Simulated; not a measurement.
# SrAlSiH: band edges against volume, part 2 of 4

Aim: follow the gap, extrema and masses of SrAlSiH with volume. The cell was relaxed beforehand at this level; its volume lies 7.4 % under that of the starting entry.

DFT LDA, scalar-relativistic, plane waves, PAW.

So far. Step 2 (Tighter thresholds): Little changed from the start: no atom moved by 0.005 Å and no cell edge by 0.1 %.

## (4) Band mesh and path, occupations Gaussian, smearing width 0.01 eV

A mesh of 12×12×8 points at fixed density shows where the extrema lie and feeds the interpolation.

Contents of input.yaml:

```yaml
crystal:
  lattice:
    - [4.213987917, -2.876e-07, 0.0]
    - [-2.1069937094, 3.6494207311, 0.0]
    - [0.0, 0.0, 4.9071698906]
  atoms:
    - { symbol: Sr, position: [0.0, 0.0, 0.0026143544] }
    - { symbol: Al, position: [0.6666666667, 0.3333333333, 0.46184222] }
    - { symbol: Si, position: [0.3333333333, 0.6666666667, 0.5553636144] }
    - { symbol: H, position: [0.6666666667, 0.3333333333, 0.1031798113] }
kpoints:
  mp_grid: { grid: [12, 12, 8] }
  band_path:
    path:
      - [[0.0, 0.0, 0.0], [0.5, 0.0, 0.0], [0.33333333, 0.33333333, 0.0], [0.0, 0.0, 0.0], [0.0, 0.0, 0.5], [0.5, 0.0, 0.5], [0.33333333, 0.33333333, 0.5], [0.0, 0.0, 0.5]]
      - [[0.5, 0.0, 0.5], [0.5, 0.0, 0.0]]
      - [[0.33333333, 0.33333333, 0.5], [0.33333333, 0.33333333, 0.0]]
    npoints: 8
hamiltonian:
  xc: lda
scf:
  occupations: { method: gaussian, width: 0.01 }
  n_extra_bands: 10
output:
  eigenvalues: true
  boltztrap: { nscf_kmesh: [12, 12, 8] }
checkpoint:
  read: start.run
  write: ck
  compress: false
  write_wavefunctions: false
  write_every: 100000
```

On the command line:

```bash
dft run input.yaml --threads 4 --pin off --max-ram 8192MiB --backend cpu --events-out ev --progress --plain --runs-dir out
```

Numbers of over 12 decimals in the logs are rounded to 6 here.

Log:

```text
[...]
Crystal: 4 atoms, lattice volume = 75.465 Å³
Basis set: ecut = 420 eV, 1475 PW (Γ)
Bands: 19, of which v1, the nominal top of the filled ones, is band 9 counted from 1 (8 counted from 0)
Symmetry: 6 space group operations
[...]
k-points: 131 of 1152 (time reversal used)
[...]
SCF iter   3: F=-4583.425799 eV  HF=-4583.425799 eV  |F-HF|=1.97e-10  |Δ(HF+E_count)|=  1.97e-10  Δρ=1.02e-6  dr2=3.44e-10  ethr=4.54e-12  ⟨swp⟩=1.0  Hψ=5518  notcnv=0
SCF 1 converged in 3 iterations: F = -4583.425799 eV  dr2 = 3.44e-10
[...]
NSCF: frozen V_eff on 75 k-points
[...]
SCF converged after 3 iterations
Free energy (F): -4583.425799 eV
[...]
Internal energy: -4583.425799 eV  (E = F + TS)
E sigma→0 (E₀):  -4583.425799 eV
Fermi energy:    7.051946 eV
[...]
--- Band table (eV; the first three rows and the last of 131) ---
  k-point 0: bands = [... 5 lower, 2.4174, 5.3347, 6.0616, 6.0616, 8.2252, 9.6761, 9.6761, 11.0479, ... 6 higher]
  k-point 1: bands = [... 5 lower, 2.1521, 5.5735, 6.1104, 6.1104, 8.3242, 9.3477, 9.3477, 10.8158, ... 6 higher]
  k-point 2: bands = [... 5 lower, 1.5860, 6.0809, 6.2400, 6.2400, 8.5777, 8.8759, 8.8759, 10.1642, ... 6 higher]
  k-point 130: bands = [... 5 lower, 0.7198, 2.9480, 3.8211, 5.5555, 8.7801, 10.9348, 11.6518, 11.7051, ... 6 higher]
```

Elapsed: 11 s, on 4 threads of Arm Neoverse V1, shared host; peak memory 0.5 GiB; 43 s of CPU time.

Reading the cycles: dr2 is the Hartree energy of the density residual (eV), the measure of convergence; HF is the Harris–Foulkes estimate of the energy, which meets the free energy F at convergence.

The electronic bands at the labelled points (eV, zero at the Fermi level of the run; v1 is the highest filled band, c1 the lowest empty one):

```csv
point,v4,v3,v2,v1,c1,c2,c3,c4
Γ,-4.63,-1.72,-0.99,-0.99,1.17,2.62,2.62,4.00
halfway,-5.09,-2.76,-1.45,-1.42,0.91,2.41,3.04,3.05
M,-6.60,-3.42,-1.80,-1.02,0.27,1.84,2.49,2.73
halfway,-6.53,-3.56,-2.65,-0.98,0.71,2.00,2.81,3.74
K,-6.56,-3.97,-2.89,-1.03,0.66,2.39,3.45,4.53
halfway,-5.25,-2.79,-2.17,-1.30,1.82,1.98,2.12,3.73
Γ,-4.63,-1.72,-0.99,-0.99,1.17,2.62,2.62,4.00
halfway,-5.47,-0.97,-0.81,-0.81,1.53,1.82,1.82,3.11
A,-6.22,-0.59,-0.59,-0.25,1.41,1.41,1.73,2.35
halfway,-5.71,-3.29,-1.60,-1.27,1.23,2.83,2.85,3.70
L,-5.91,-4.31,-2.14,-1.84,1.02,2.84,4.24,4.46
halfway,-6.05,-4.21,-2.79,-1.68,2.16,2.42,4.35,4.42
H,-6.33,-4.10,-3.23,-1.50,1.73,3.88,4.60,4.65
halfway,-5.62,-3.57,-2.16,-1.33,2.05,2.91,3.02,3.12
A,-6.22,-0.59,-0.59,-0.25,1.41,1.41,1.73,2.35
jump to L,-5.91,-4.31,-2.14,-1.84,1.02,2.84,4.24,4.46
halfway,-6.31,-3.82,-1.98,-1.41,0.35,2.44,3.36,3.84
M,-6.60,-3.42,-1.80,-1.02,0.27,1.84,2.49,2.73
jump to H,-6.33,-4.10,-3.23,-1.50,1.73,3.88,4.60,4.65
halfway,-6.46,-3.64,-3.57,-1.30,2.10,2.78,3.32,3.88
K,-6.56,-3.97,-2.89,-1.03,0.66,2.39,3.45,4.53
```

On this path the gap is indirect, 0.51 eV, with the valence top at A and the conduction bottom between L and M. The least direct gap is 1.28 eV.

## (5) Curvature at the band edges, V/V0 1.06

Central differences along 13 directions give the curvature at each extremum. Two step lengths are used, which the caption names.

input.yaml, the sections that differ from step 4:

```yaml
kpoints:
  mp_grid: { grid: [12, 12, 8] }
output:
  eigenvalues: true
  eigenstates:
    kpoints:
      - [0.0, -0.546030542, 0.17217186]
      - [0.005365416, -0.54871325, 0.17217186]
      - [0.0, -0.541383956, 0.17217186]
      - [0.0, -0.546030542, 0.178419863]
      - [0.003793922, -0.54464187, 0.17217186]
      - [0.003793922, -0.551213136, 0.17217186]
      - [0.003793922, -0.547927503, 0.176589866]
      - [0.003793922, -0.547927503, 0.167753855]
      [... 204 more points cut here ...]
# crystal, hamiltonian, scf, checkpoint: as in step 4
```

Log:

```text
[...]
Crystal: 4 atoms, lattice volume = 75.465 Å³
Basis set: ecut = 420 eV, 1475 PW (Γ)
Bands: 19, of which v1, the nominal top of the filled ones, is band 9 counted from 1 (8 counted from 0)
Symmetry: 6 space group operations
[...]
k-points: 131 of 1152 (time reversal used)
[...]
SCF iter   3: F=-4583.425799 eV  HF=-4583.425799 eV  |F-HF|=1.97e-10  |Δ(HF+E_count)|=  1.97e-10  Δρ=1.02e-6  dr2=3.44e-10  ethr=4.54e-12  ⟨swp⟩=1.0  Hψ=5518  notcnv=0
SCF 1 converged in 3 iterations: F = -4583.425799 eV  dr2 = 3.44e-10
[...]
SCF converged after 3 iterations
Free energy (F): -4583.425799 eV
[...]
Internal energy: -4583.425799 eV  (E = F + TS)
E sigma→0 (E₀):  -4583.425799 eV
Fermi energy:    7.051946 eV
[...]
--- Band table (eV; the first three rows and the last of 131) ---
  k-point 0: bands = [... 5 lower, 2.4174, 5.3347, 6.0616, 6.0616, 8.2252, 9.6761, 9.6761, 11.0479, ... 6 higher]
  k-point 1: bands = [... 5 lower, 2.1521, 5.5735, 6.1104, 6.1104, 8.3242, 9.3477, 9.3477, 10.8158, ... 6 higher]
  k-point 2: bands = [... 5 lower, 1.5860, 6.0809, 6.2400, 6.2400, 8.5777, 8.8759, 8.8759, 10.1642, ... 6 higher]
  k-point 130: bands = [... 5 lower, 0.7198, 2.9480, 3.8211, 5.5555, 8.7801, 10.9348, 11.6518, 11.7051, ... 6 higher]
```

The job ended after 13 s (4 threads; peak memory 0.5 GiB; 50 s of CPU time).

Numbers from this step:

| Item | Value |
| --- | --- |
| gap | 0.4634 eV |
| least direct gap at the extrema | 1.309 eV |

Principal masses from central differences at 0.008 and 0.03 1/Å; none where several bands meet, where no mass tensor could be fitted or where the gap at the point is too small for a parabola. Band extrema:

| band | point | k1 | k2 | k3 | valleys in the zone | degeneracy | E - E_VBM (eV) | direct gap there (eV) | m1 (m_e) | m2 (m_e) | m3 (m_e) | DOS mass of one valley (m_e) | conductivity mass (m_e) | non-parabolicity (1/eV) |
| --- | --- | --- | --- | --- | --- | --- | --- | --- | --- | --- | --- | --- | --- | --- |
| conduction | (0,0.45,0.17) | 0 | 0.454 | 0.1722 | 6 | 1 | 0.4634 | 1.309 | 0.12 | 0.37 | 0.725 | 0.318 | 0.242 | 1.1 |
| conduction | K | 0.3333 | 0.3333 | 0 | 2 | 1 | 0.911 | 1.683 | 0.217 | 1.19 | 1.19 | 0.673 | 0.476 | - |
| conduction | Γ | 0 | 0 | 0 | 1 | 1 | 1.427 | 2.164 | 0.143 | 0.143 | 0.96 | 0.27 | 0.2 | - |
| valence | A | 0 | 0 | -0.5 | 1 | 1 | 0 | 1.658 | 0.408 | 0.995 | 0.999 | 0.74 | 0.673 | - |

Cartesian directions of the cell. Directional masses, by row:

```csv
band,point,branch from the edge,offset from the edge (eV),m along 100 (m_e),m along 010 (m_e),m along 001 (m_e),m along 110 (m_e),m along 101 (m_e),m along 011 (m_e),m along 111 (m_e)
conduction,"(0,0.45,0.17)",1,0,0.12,0.442,0.548,0.189,0.197,0.376,0.22
conduction,K,1,0,1.18,1.18,0.216,1.18,0.367,0.367,0.476
conduction,Γ,1,0,0.143,0.143,0.962,0.143,0.25,0.25,0.2
valence,A,1,0,0.96,0.954,0.391,0.958,0.59,0.589,0.701
```

At V/V0 = 1.06 the gap is 0.46 eV, from A to k = (0, 0.45, 0.17).

## (6) Another volume, V/V0 1.03

The next volume of the series.

The cell differs from the one that the last finished run ended in (c 4.907 → 4.768 Å).

Contents of input.yaml:

```yaml
crystal:
  lattice:
    - [4.2142183946, -2.876e-07, 0.0]
    - [-2.1071089482, 3.6496203306, 0.0]
    - [0.0, 0.0, 4.7677661783]
  atoms:
    - { symbol: Sr, position: [0.0, 0.0, 0.006741392] }
    - { symbol: Al, position: [0.6666666667, 0.3333333333, 0.4664169455] }
    - { symbol: Si, position: [0.3333333333, 0.6666666667, 0.5551582536] }
    - { symbol: H, position: [0.6666666667, 0.3333333333, 0.0946834089] }
kpoints:
  mp_grid: { grid: [12, 12, 8] }
hamiltonian:
  xc: lda
scf:
  occupations: { method: gaussian, width: 0.02 }
output:
  forces: true
  stress: true
  eigenvalues: true
relax:
  adjacent_minimum: "off"
  f_tol: 0.001
  max_steps: 60
  cell: { stress_tol: 0.02, fix: [volume] }
```

Log:

```text
[...]
Crystal: 4 atoms, lattice volume = 73.330 Å³
Basis set: ecut = 420 eV, 1425 PW (Γ)
Bands: 13, of which v1, the nominal top of the filled ones, is band 9 counted from 1 (8 counted from 0)
Symmetry: 6 space group operations
[...]
k-points: 131 of 1152 (time reversal used)
[...]
cell:  # Å, volume = 73.3297 Å³
    - [4.192981, -2.861685244781098e-7, -1.1291874644061538e-19]
    - [-2.096490, 3.631228, 0]
    - [-1.2775091023222875e-19, -1.934876818128282e-19, 4.816185]
  atoms:
[...]
- { symbol: Al, position: [0.666667, 0.333333, 0.463892] }
    - { symbol: Si, position: [0.333333, 0.666667, 0.555361] }
    - { symbol: H, position: [0.666667, 0.333333, 0.099107] }
[key lines of the parts left out:]
SCF converged after 6 iterations
Free energy (F): -4583.453745 eV
Fermi energy:    7.345073 eV
P = ⅓ Tr σ = -1.4487 GPa (-14.487 kbar)
```

Wall time 36 s (4 threads); peak memory 0.5 GiB.

The steps of the relaxation:

```csv
step,energy less that of the first step (eV),largest force component (eV/Å),pressure (GPa),volume (Å³)
1,0.0000,0.0750,-1.90,73.33
2,-0.0029,0.0475,-1.50,73.33
3,-0.0010,0.1207,-1.36,73.33
4,-0.0031,0.0115,-1.45,73.33
5,-0.0031,0.0034,-1.45,73.33
6,-0.0031,0.0004,-1.45,73.33
7*,-0.0031,0.0004,-1.45,73.33
```

Relaxation steps marked * repeat the geometry before them on a plane-wave basis chosen anew for their cell, so energy and pressure can jump there. Relaxation step 3 was tried and not accepted.

The run keeps the 6 symmetry operations that it works with, so distortions that break them were not tested.

```
conventional cell, symmetrised  before  after  change
                         a (Å)   4.214  4.193  -0.5 %
                         b (Å)   4.214  4.193  -0.5 %
                         c (Å)   4.768  4.816  +1.0 %
              volume (Å³/atom)   18.33  18.33  -0.0 %
```

The atoms that moved most (Å, as changes of fractional coordinates times the final cell):

```
atom     dx     dy      dz  length
  H4  0.000  0.000   0.021   0.021
 Al2  0.000  0.000  -0.012   0.012
 Sr1  0.000  0.000  -0.010   0.010
```

The relaxed structure:

```xyz
4
Lattice="4.1930 0.0000 0.0000 -2.0965 3.6312 0.0000 0.0000 0.0000 4.8162" Properties=species:S:1:pos:R:3 pbc="T T T"
Sr    0.0000    0.0000    0.0223
Al    2.0965    1.2104    2.2342
Si    0.0000    2.4208    2.6747
H     2.0965    1.2104    0.4773
```

The relaxation ends with a largest force component of 3.9e-4 eV/Å.

## (7) Bands over the whole zone, occupations Gaussian, smearing width 0.01 eV

Contents of input.yaml:

```yaml
crystal:
  lattice:
    - [4.1929811826, -2.862e-07, 0.0]
    - [-2.0964903435, 3.6312283648, 0.0]
    - [0.0, 0.0, 4.8161854197]
  atoms:
    - { symbol: Sr, position: [0.0, 0.0, 0.0046401096] }
    - { symbol: Al, position: [0.6666666667, 0.3333333333, 0.4638922119] }
    - { symbol: Si, position: [0.3333333333, 0.6666666667, 0.5553606834] }
    - { symbol: H, position: [0.6666666667, 0.3333333333, 0.0991069951] }
kpoints:
  mp_grid: { grid: [12, 12, 8] }
  band_path:
    path:
      - [[0.0, 0.0, 0.0], [0.5, 0.0, 0.0], [0.33333333, 0.33333333, 0.0], [0.0, 0.0, 0.0], [0.0, 0.0, 0.5], [0.5, 0.0, 0.5], [0.33333333, 0.33333333, 0.5], [0.0, 0.0, 0.5]]
      - [[0.5, 0.0, 0.5], [0.5, 0.0, 0.0]]
      - [[0.33333333, 0.33333333, 0.5], [0.33333333, 0.33333333, 0.0]]
    npoints: 8
hamiltonian:
  xc: lda
scf:
  occupations: { method: gaussian, width: 0.01 }
  n_extra_bands: 10
output:
  eigenvalues: true
  boltztrap: { nscf_kmesh: [12, 12, 10] }
checkpoint:
  read: start.run
  write: ck
  compress: false
  write_wavefunctions: false
  write_every: 100000
```

Log:

```text
[...]
Crystal: 4 atoms, lattice volume = 73.330 Å³
Basis set: ecut = 420 eV, 1415 PW (Γ)
Bands: 19, of which v1, the nominal top of the filled ones, is band 9 counted from 1 (8 counted from 0)
Symmetry: 6 space group operations
[...]
k-points: 131 of 1152 (time reversal used)
[...]
--- Band table (eV; the first three rows and the last of 131) ---
  k-point 0: bands = [... 5 lower, 2.7170, 5.6438, 6.2567, 6.2567, 8.4914, 9.9329, 9.9329, 11.3946, ... 6 higher]
  k-point 1: bands = [... 5 lower, 2.4385, 5.8846, 6.3089, 6.3089, 8.6042, 9.5886, 9.5886, 11.1705, ... 6 higher]
  k-point 2: bands = [... 5 lower, 1.8434, 6.3930, 6.4482, 6.4482, 8.8974, 9.0955, 9.0955, 10.4652, ... 6 higher]
  k-point 130: bands = [... 5 lower, 0.9569, 3.1441, 4.0566, 5.7982, 9.1315, 11.3124, 11.9759, 12.1614, ... 6 higher]
[key lines of the parts left out:]
SCF converged after 3 iterations
Free energy (F): -4583.453745 eV
Fermi energy:    7.345649 eV
```

Run time: 13 s. Hardware: 4 threads; peak memory 0.49 GiB; 47 s of CPU time.

Electronic bands along the path, in eV, zero at the Fermi level of the run; v1 is the highest filled band, c1 the lowest empty one:

```csv
point,v4,v3,v2,v1,c1,c2,c3,c4
Γ,-4.63,-1.70,-1.09,-1.09,1.15,2.59,2.59,4.05
halfway,-5.13,-2.79,-1.54,-1.44,0.87,2.47,3.06,3.11
M,-6.71,-3.43,-1.88,-1.07,0.26,1.91,2.58,2.74
halfway,-6.62,-3.62,-2.67,-1.01,0.67,1.98,2.91,3.81
K,-6.63,-4.09,-2.87,-1.05,0.59,2.44,3.39,4.68
halfway,-5.30,-2.83,-2.24,-1.32,1.81,1.96,2.10,3.79
Γ,-4.63,-1.70,-1.09,-1.09,1.15,2.59,2.59,4.05
halfway,-5.50,-0.95,-0.90,-0.90,1.55,1.75,1.75,3.12
A,-6.31,-0.65,-0.65,-0.23,1.32,1.32,1.80,2.30
halfway,-5.77,-3.38,-1.69,-1.32,1.19,2.83,2.93,3.66
L,-5.95,-4.40,-2.25,-1.89,1.00,2.96,4.45,4.50
halfway,-6.10,-4.31,-2.86,-1.73,2.18,2.45,4.44,4.62
H,-6.39,-4.20,-3.29,-1.55,1.79,3.97,4.63,4.82
halfway,-5.67,-3.66,-2.24,-1.39,2.02,2.88,3.10,3.14
A,-6.31,-0.65,-0.65,-0.23,1.32,1.32,1.80,2.30
jump to L,-5.95,-4.40,-2.25,-1.89,1.00,2.96,4.45,4.50
halfway,-6.39,-3.86,-2.07,-1.45,0.31,2.53,3.38,4.02
M,-6.71,-3.43,-1.88,-1.07,0.26,1.91,2.58,2.74
jump to H,-6.39,-4.20,-3.29,-1.55,1.79,3.97,4.63,4.82
halfway,-6.53,-3.73,-3.62,-1.34,2.13,2.88,3.44,3.85
K,-6.63,-4.09,-2.87,-1.05,0.59,2.44,3.39,4.68
```

The path shows an indirect gap of 0.47 eV (valence top at A, conduction bottom between L and M). The least direct gap is 1.33 eV.

## (8) Effective masses, V/V0 1.03

input.yaml, the sections that differ from step 7:

```yaml
kpoints:
  mp_grid: { grid: [12, 12, 8] }
output:
  eigenvalues: true
  eigenstates:
    kpoints:
      - [0.0, 0.454496028, 0.179646508]
      - [0.005338669, 0.451826694, 0.179646508]
      - [0.0, 0.459119452, 0.179646508]
      - [0.0, 0.454496028, 0.185778666]
      - [0.003775009, 0.455877778, 0.179646508]
      - [0.00377501, 0.44933927, 0.179646508]
      - [0.003775009, 0.452608524, 0.183982599]
      - [0.003775009, 0.452608524, 0.175310418]
      [... 204 more points cut here ...]
# crystal, hamiltonian, scf, checkpoint: as in step 7
```

Log:

```text
[...]
Crystal: 4 atoms, lattice volume = 73.330 Å³
Basis set: ecut = 420 eV, 1415 PW (Γ)
Bands: 19, of which v1, the nominal top of the filled ones, is band 9 counted from 1 (8 counted from 0)
Symmetry: 6 space group operations
[...]
k-points: 131 of 1152 (time reversal used)
[...]
--- Band table (eV; the first three rows and the last of 131) ---
  k-point 0: bands = [... 5 lower, 2.7170, 5.6438, 6.2567, 6.2567, 8.4914, 9.9329, 9.9329, 11.3946, ... 6 higher]
  k-point 1: bands = [... 5 lower, 2.4385, 5.8846, 6.3089, 6.3089, 8.6042, 9.5886, 9.5886, 11.1705, ... 6 higher]
  k-point 2: bands = [... 5 lower, 1.8434, 6.3930, 6.4482, 6.4482, 8.8974, 9.0955, 9.0955, 10.4652, ... 6 higher]
  k-point 130: bands = [... 5 lower, 0.9569, 3.1441, 4.0566, 5.7982, 9.1315, 11.3124, 11.9759, 12.1614, ... 6 higher]
[key lines of the parts left out:]
SCF converged after 3 iterations
Free energy (F): -4583.453745 eV
Fermi energy:    7.345649 eV
```

Wall time 13 s (4 threads); peak memory 0.49 GiB; 49 s of CPU time.

At V/V0 = 1.03 the gap is 0.41 eV, from A to k = (0, 0.45, 0.18), against 0.46 eV (A to k = (0, 0.45, 0.17)) at 1.06.

(Part 2 of 4 ends here.)

[Launcher and loader lines and one remark on files are left out of these logs.]

[Logs are printed without paths, hosts, clocks, repeated set-up lines and the standing remarks that a program may print on its own settings, such as how far it seeks lower states.]

[Hosts, paths, dates, database ids (printed as entryN), source tags and the programs' standing remarks are cut or masked in the printed files.]
